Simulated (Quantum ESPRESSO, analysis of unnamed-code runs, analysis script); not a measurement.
# V_N in AlN (P6_3mc): levels at two cutoffs (Quantum ESPRESSO)

Aim: the levels and formation energies of V_N in AlN (P6_3mc), first at a low plane-wave cutoff, which gives cheap structures, then at a higher one. The model is a cell of 72 host atoms with 1 N taken out.

Program: Quantum ESPRESSO 7.5. Level of theory: two cutoffs on one cell. Results are calculated unless marked as measured.

**1. The starting structure**

The cell holds 71 atoms: 36 Al and 35 N. Cell: a = 9.345 Å, b = 9.345 Å, c = 9.978 Å, α = 90.0°, β = 90.0°, γ = 120.0°. It derives from AlN (space group P6_3mc). Nearest the centre at fractional (0.556, 0.444, 0.440): Al57 at 1.89 Å, Al26 at 1.89 Å, Al34 at 1.89 Å, Al33 at 1.90 Å, N63 at 3.08 Å, N59 at 3.08 Å, N32 at 3.08 Å, N28 at 3.08 Å.

Structure file:

```
CELL_PARAMETERS angstrom
9.34497 0.00000 0.00000
-4.67248 8.09298 0.00000
0.00000 0.00000 9.97783
ATOMIC_POSITIONS crystal
Al 0.22222 0.11111 0.24956
Al 0.11111 0.22222 0.49956
N 0.22222 0.11111 0.44044
N 0.11111 0.22222 0.19044
Al 0.22222 0.11111 0.74956
Al 0.11111 0.22222 0.99956
N 0.22222 0.11111 0.94044
N 0.11111 0.22222 0.69044
Al 0.22222 0.44444 0.24956
Al 0.11111 0.55556 0.49956
N 0.22222 0.44444 0.44044
N 0.11111 0.55556 0.19044
Al 0.22222 0.44444 0.74956
Al 0.11111 0.55556 0.99956
N 0.22222 0.44444 0.94044
N 0.11111 0.55556 0.69044
Al 0.22222 0.77778 0.24956
Al 0.11111 0.88889 0.49956
N 0.22222 0.77778 0.44044
N 0.11111 0.88889 0.19044
Al 0.22222 0.77778 0.74956
Al 0.11111 0.88889 0.99956
N 0.22222 0.77778 0.94044
N 0.11111 0.88889 0.69044
Al 0.55556 0.11111 0.24956
Al 0.44444 0.22222 0.49956
N 0.55556 0.11111 0.44044
N 0.44444 0.22222 0.19044
Al 0.55556 0.11111 0.74956
Al 0.44444 0.22222 0.99956
N 0.55556 0.11111 0.94044
N 0.44444 0.22222 0.69044
Al 0.55556 0.44444 0.24956
Al 0.44444 0.55556 0.49956
N 0.44444 0.55556 0.19044
Al 0.55556 0.44444 0.74956
Al 0.44444 0.55556 0.99956
N 0.55556 0.44444 0.94044
N 0.44444 0.55556 0.69044
Al 0.55556 0.77778 0.24956
Al 0.44444 0.88889 0.49956
N 0.55556 0.77778 0.44044
N 0.44444 0.88889 0.19044
Al 0.55556 0.77778 0.74956
Al 0.44444 0.88889 0.99956
N 0.55556 0.77778 0.94044
N 0.44444 0.88889 0.69044
Al 0.88889 0.11111 0.24956
Al 0.77778 0.22222 0.49956
N 0.88889 0.11111 0.44044
N 0.77778 0.22222 0.19044
Al 0.88889 0.11111 0.74956
Al 0.77778 0.22222 0.99956
N 0.88889 0.11111 0.94044
N 0.77778 0.22222 0.69044
Al 0.88889 0.44444 0.24956
Al 0.77778 0.55556 0.49956
N 0.88889 0.44444 0.44044
N 0.77778 0.55556 0.19044
Al 0.88889 0.44444 0.74956
Al 0.77778 0.55556 0.99956
N 0.88889 0.44444 0.94044
N 0.77778 0.55556 0.69044
Al 0.88889 0.77778 0.24956
Al 0.77778 0.88889 0.49956
N 0.88889 0.77778 0.44044
N 0.77778 0.88889 0.19044
Al 0.88889 0.77778 0.74956
Al 0.77778 0.88889 0.99956
N 0.88889 0.77778 0.94044
N 0.77778 0.88889 0.69044
```

The host's dielectric constants go in as inputs: (4.51, 4.51, 4.73) along x, y and z for the electrons alone, (8.19, 8.19, 9.69) along x, y and z with the ions, from a response run on this crystal (DFPT, PBEsol, ph.x of Quantum ESPRESSO) at that run's own cell.

The cell's shortest repeat is 9.3 Å.

**2. The charge states at 27 Ry**

Each charge needs its own total energy at its own relaxed structure. The first state starts from small random displacements of the atoms near the defect, and the others from the structure of a charge already relaxed. A uniform background keeps charged cells neutral.

Method: Quantum ESPRESSO plane-wave DFT, PBEsol, GBRV 1.5 PBEsol potentials. One state in full; the table below says how the others differ.

pw.in

```
&CONTROL
  calculation = 'relax'
  prefix = 'pwscf'
  outdir = './tmp'
  pseudo_dir = './pseudo'
  tprnfor = .true.
  disk_io = 'low'
  nstep = 70
  forc_conv_thr = 0.0019
  etot_conv_thr = 0.0001
/
&SYSTEM
  ibrav = 0
  nat = 71
  ntyp = 2
  ecutwfc = 27
  ecutrho = 216
  nbnd = 145
  occupations = 'fixed'
  tot_charge = 1
  nosym = .true.
/
&ELECTRONS
  conv_thr = 7d-08
  electron_maxstep = 100
  mixing_beta = 0.5
/
&IONS
  ion_dynamics = 'bfgs'
/
ATOMIC_SPECIES
Al    26.9815 al_pbesol_v1.uspp.F.UPF
N     14.0070 n_pbesol_v1.2.uspp.F.UPF
CELL_PARAMETERS angstrom
   9.3449669904   -0.0000000009    0.0000000000
  -4.6724836455    8.0929788936    0.0000000000
   0.0000000000    0.0000000000    9.9778323648
ATOMIC_POSITIONS crystal
Al     0.2222222233    0.1111111100    0.2495607640
Al     0.1111111100    0.2222222233    0.4995607640
[... 23 atom lines left out ...]
Al     0.4386826118    0.2190301223    0.5013455940
N      0.5543408763    0.1156882151    0.4396885109
N      0.4422107539    0.2256612404    0.1885359723
[... 3 atom lines left out ...]
N      0.4474633302    0.2230563115    0.6861131002
Al     0.5549793251    0.4400864175    0.2527799555
Al     0.4430889166    0.5507114911    0.5025063422
N      0.4417920483    0.5587164153    0.1921192023
[... 3 atom lines left out ...]
N      0.4435886316    0.5503371476    0.6925603900
[... 2 atom lines left out ...]
N      0.5528238936    0.7726819696    0.4376111019
[... 14 atom lines left out ...]
Al     0.7760944726    0.5495672623    0.4994479615
[... 1 atom line left out ...]
N      0.7815619077    0.5598061048    0.1937273129
[... 3 atom lines left out ...]
N      0.7733912292    0.5570828412    0.6909962146
[... 7 atom lines left out ...]
N      0.7777777767    0.8888888900    0.6904392361
K_POINTS crystal
1
0.25 0.25 0.25 1.0
```

pp_potential.in

```
&INPUTPP
  prefix = 'pwscf'
  outdir = './tmp'
  filplot = 'potential.dat'
  plot_num = 11
/
&PLOT
  nfile = 1
  filepp(1) = 'potential.dat'
  iflag = 3
  output_format = 6
  fileout = 'potential.cube'
/
```

Run with:

```console
> OMP_NUM_THREADS=1 mpirun -n 4 pw.x -in pw.in > pw.out
> OMP_NUM_THREADS=1 mpirun -n 4 pp.x -in pp_potential.in > pp_potential.out
```

What it wrote:

```text
[shortened: banners, details of potentials and solvers, and blank lines are left out]
     bravais-lattice index     =            0
     lattice parameter (alat)  =      17.6594  a.u.
     unit-cell volume          =    5092.3587 (a.u.)^3
     number of atoms/cell      =           71
     number of atomic types    =            2
     number of electrons       =       282.00
     number of Kohn-Sham states=          145
     kinetic-energy cutoff     =      27.0000  Ry
     charge density cutoff     =     216.0000  Ry
     scf convergence threshold =      7.0E-08
     mixing beta               =       0.5000
     number of iterations used =            8  plain     mixing
     energy convergence thresh.=      1.0E-04
     force convergence thresh. =      1.9E-03
     Exchange-correlation= SLA  PW   PSX  PSC
                           (   1   4  10   8   0   0   0)
     nstep                     =           70
     crystal axes: (cart. coord. in units of alat)
               a(1) = (   1.000000  -0.000000   0.000000 )
[...]
total energy              =    -950.63203257 Ry
     estimated scf accuracy    <          7.0E-10 Ry
     iteration #  7     ecut=    27.00 Ry     beta= 0.50
[...]
k = 0.2500 0.4330 0.2341 ( 12071 PWs)   bands (ev):
    -7.9679  -7.6571  -7.6440  -7.5126  -7.2320  -7.2254  -6.8435  -6.8176
[...]
highest occupied, lowest unoccupied level (ev):     7.2479   10.6407
!    total energy              =    -950.63203257 Ry
     estimated scf accuracy    <          8.3E-11 Ry
[...]
convergence has been achieved in   7 iterations
     Forces acting on atoms (cartesian axes, Ry/au):
     atom    1 type  1   force =     0.00074842    0.00023645    0.00000533
[...]
Total force =     0.004706     Total SCF correction =     0.000016
[...]
bfgs converged in   9 scf cycles and   8 bfgs steps
[...]
End of BFGS Geometry Optimization
     Final energy             =    -950.6320325705 Ry
[...]
ATOMIC_POSITIONS (crystal)
Al               0.2203585628        0.1103036766        0.2493856627
[...]
JOB DONE.
```

Elapsed: 3.6 min, on 4 MPI ranks of Arm Neoverse V1, shared host; peak memory 0.98 GiB.

The runs, on 4 MPI ranks of Arm Neoverse V1, shared host:

```csv
charge,moment held (μB),k-points,occupations,outcome,force calls,largest force component (eV/Å),time
+1,no spin,"one point at (¼, ¼, ¼)",fixed,converged,9,0.033,3.6 min
+3,no spin,"one point at (¼, ¼, ¼)",fixed,converged,16,0.041,6.6 min
+2,1,"one point at (¼, ¼, ¼)",fixed,converged,13,0.048,10 min
```

**3. The charge states at 40 Ry**

Each charge needs its own total energy at its own relaxed structure. These runs start from structures relaxed at a lower cutoff in the same cell. A uniform background keeps charged cells neutral.

Method: Quantum ESPRESSO plane-wave DFT, PBEsol, GBRV 1.5 PBEsol potentials. One state in full; the table below says how the others differ.

pw.in

```
&CONTROL
  calculation = 'relax'
  prefix = 'pwscf'
  outdir = './tmp'
  pseudo_dir = './pseudo'
  tprnfor = .true.
  disk_io = 'low'
  nstep = 70
  forc_conv_thr = 0.00097
  etot_conv_thr = 0.0001
/
&SYSTEM
  ibrav = 0
  nat = 71
  ntyp = 2
  ecutwfc = 40
  ecutrho = 324
  nbnd = 145
  occupations = 'fixed'
  tot_charge = 1
  nosym = .true.
/
&ELECTRONS
  conv_thr = 7d-08
  electron_maxstep = 100
  mixing_beta = 0.5
/
&IONS
  ion_dynamics = 'bfgs'
/
ATOMIC_SPECIES
Al    26.9815 al_pbesol_v1.uspp.F.UPF
N     14.0070 n_pbesol_v1.2.uspp.F.UPF
CELL_PARAMETERS angstrom
   9.3449669907   -0.0000000009    0.0000000000
  -4.6724836458    8.0929788935    0.0000000000
   0.0000000000    0.0000000000    9.9778323650
ATOMIC_POSITIONS crystal
Al     0.2203585628    0.1103036766    0.2493856627
Al     0.1095314289    0.2207276836    0.5004085335
[... 23 atom lines left out ...]
Al     0.4409948493    0.2160680810    0.5004095935
[... 1 atom line left out ...]
N      0.4442505852    0.2220964536    0.1927954112
[... 3 atom lines left out ...]
N      0.4448123066    0.2229523556    0.6890720124
Al     0.5552073726    0.4444483306    0.2432673837
Al     0.4415689200    0.5573409697    0.5007592036
N      0.4443070586    0.5553066177    0.1923209287
Al     0.5552408074    0.4439727246    0.7510858611
[... 2 atom lines left out ...]
N      0.4448059889    0.5542445398    0.6895481565
[... 2 atom lines left out ...]
N      0.5559072398    0.7767797559    0.4399501939
[... 14 atom lines left out ...]
Al     0.7828997401    0.5579754872    0.5004925047
[... 1 atom line left out ...]
N      0.7776079605    0.5553702233    0.1929167832
[... 3 atom lines left out ...]
N      0.7762597086    0.5543871613    0.6892443396
[... 7 atom lines left out ...]
N      0.7776500346    0.8882350065    0.6905826809
K_POINTS crystal
1
0.25 0.25 0.25 1.0
```

pp_potential.in is that of step 2.

What it wrote:

```text
[shortened: banners, details of potentials and solvers, and blank lines are left out]
[banner, memory and clock lines left out]
     bravais-lattice index     =            0
     lattice parameter (alat)  =      17.6594  a.u.
     unit-cell volume          =    5092.3587 (a.u.)^3
     number of atoms/cell      =           71
     number of atomic types    =            2
     number of electrons       =       282.00
     number of Kohn-Sham states=          145
     kinetic-energy cutoff     =      40.0000  Ry
     charge density cutoff     =     324.0000  Ry
     scf convergence threshold =      7.0E-08
     mixing beta               =       0.5000
     number of iterations used =            8  plain     mixing
     energy convergence thresh.=      1.0E-04
     force convergence thresh. =      9.7E-04
     Exchange-correlation= SLA  PW   PSX  PSC
                           (   1   4  10   8   0   0   0)
     nstep                     =           70
     crystal axes: (cart. coord. in units of alat)
[...]
iteration #  2     ecut=    40.00 Ry     beta= 0.50
     total energy              =    -951.27432308 Ry
     estimated scf accuracy    <       0.00000043 Ry
     iteration #  3     ecut=    40.00 Ry     beta= 0.50
[...]
k = 0.2500 0.4330 0.2341 ( 21770 PWs)   bands (ev):
    -7.9405  -7.6284  -7.6156  -7.4838  -7.2022  -7.1951  -6.8116  -6.7856
[...]
highest occupied, lowest unoccupied level (ev):     7.2367   10.6367
!    total energy              =    -951.27432315 Ry
     estimated scf accuracy    <       0.00000006 Ry
[...]
convergence has been achieved in   3 iterations
     Forces acting on atoms (cartesian axes, Ry/au):
     atom    1 type  1   force =     0.00054360    0.00009517    0.00011079
[...]
Total force =     0.003590     Total SCF correction =     0.000549
[...]
bfgs converged in   2 scf cycles and   1 bfgs steps
[...]
End of BFGS Geometry Optimization
     Final energy             =    -951.2743231524 Ry
[...]
ATOMIC_POSITIONS (crystal)
Al               0.2204064322        0.1103173201        0.2493835555
```

Wall time 95 s (4 MPI ranks); peak memory 1.3 GiB.

The runs, on 4 MPI ranks of Arm Neoverse V1, shared host:

```csv
charge,moment held (μB),k-points,occupations,outcome,force calls,largest force component (eV/Å),time
+1,no spin,"one point at (¼, ¼, ¼)",fixed,converged,2,0.024,95 s
+3,no spin,"one point at (¼, ¼, ¼)",fixed,converged,3,0.022,2 min
+2,1,"one point at (¼, ¼, ¼)",fixed,converged,5,0.021,6.3 min
```

**4. Corrections**

A charged cell interacts with its periodic copies and the background. The energy of a point charge, screened by the host's static dielectric constant, removes the leading part. The potential at far atoms (Gaussian weight of 0.7 Å), less the host's and less the model's, gives a shift, which enters times the charge. Each cutoff has its own host run, band edges and elemental references.

The cutoff of 27 Ry, by state, in eV:

```csv
charge,moment (μB),"energy over the host, electrons at the valence top",point-charge term,shift at far sites,its spread,correction
+1,0,275.880,0.261,-0.132,0.022,0.129
+3,0,274.336,2.348,-0.300,0.126,1.448
+2,1,275.236,1.044,-0.209,0.062,0.625
```

The cutoff of 40 Ry, by state, in eV:

```csv
charge,moment (μB),"energy over the host, electrons at the valence top",point-charge term,shift at far sites,its spread,correction
+1,0,276.125,0.261,-0.131,0.022,0.130
+3,0,274.569,2.348,-0.300,0.126,1.447
+2,1,275.474,1.044,-0.207,0.064,0.629
```

**5. Side by side**

Gap and levels in eV, each from its own valence top; in brackets without the correction:

```csv
cutoff,gap,(+3/+2),(+2/+1)
27 Ry,4.038,0.077 (0.900),0.148 (0.644)
40 Ry,4.075,0.087 (0.905),0.152 (0.651)
```

Formation energies in eV, Fermi level at the valence top, the exchanged atoms taken from or given to their elements:

```csv
charge,27 Ry,40 Ry,difference
+3,2.749,2.714,-0.035
+2,2.826,2.801,-0.025
+1,2.974,2.954,-0.020
```

**6. Summary of results**

- difference in the gap: 0.037 eV
- largest difference in a level: 0.010 eV
- largest difference in a formation energy: 0.035 eV

The corrected levels differ by at most 0.010 eV, at (+3/+2), the gaps by 0.037 eV and the formation energies by 0.035 eV. The cutoff of 27 Ry gives (+3/+2) at 0.08 and (+2/+1) at 0.15 eV from the valence top, in doubt (see the remarks), in a gap of 4.04 eV (charges +1 to +3 were run). The cutoff of 40 Ry gives (+3/+2) at 0.09 and (+2/+1) at 0.15 eV from the valence top, in doubt (see the remarks), in a gap of 4.08 eV (charges +1 to +3 were run). From the first structures the second relaxations gained under 0.001 eV. The remarks that follow take the numbers of the cutoff of 40 Ry. (+3/+2) lies within 0.15 eV of a band edge, inside the error of the method. At this k-point the host supercell misses the unit cell's energy on a dense mesh by 0.016 eV an atom, so the levels may move on a mesh. The largest move off an ideal site is 0.1 Å at charge +1 and 0.6 Å at +3; each charge was relaxed from one start, so a lower structure may have been missed. At charge +1, the lowest that was run, an empty one-electron level stands about 3.7 eV above the valence top, so further levels may lie in the gap at charges that weren't run. The potential shift scatters over the far sites; times the charge that is up to 0.38 eV, a measure of how far the corrections hold. Under Al-rich conditions the lowest formation energy of the charges run is negative for Fermi levels from 0.00 to 0.09 eV. The elemental reference is the N2 molecule, taken at 0 K, with no correction of the binding and no zero-point energy. Core time for the states listed: 82 min with the cutoff of 27 Ry, the first from displaced ideal sites and the others chained to it, 40 min with the cutoff of 40 Ry from relaxed ones, on shared hosts. Two cutoffs alone don't show that the higher one is converged. What this leaves open: one k-point off the zone centre stands for the whole zone; PBEsol makes the gap too small and tends to spread out bound carriers.

[Logs are printed without paths, hosts, clocks, repeated set-up lines and the standing remarks that a program may print on its own settings, such as how far it seeks lower states.]

[Hosts, paths, dates, database ids (printed as entryN), source tags and the programs' standing remarks are cut or masked in the printed files.]

[Where a table of states has a column of steps, it counts the stored structures, which are thinned; the runs took as many ionic steps or more.]

[For some hosts the program warned that the k-mesh of the response run may be too coarse for force constants and the static dielectric constant; such warnings are not shown here.]
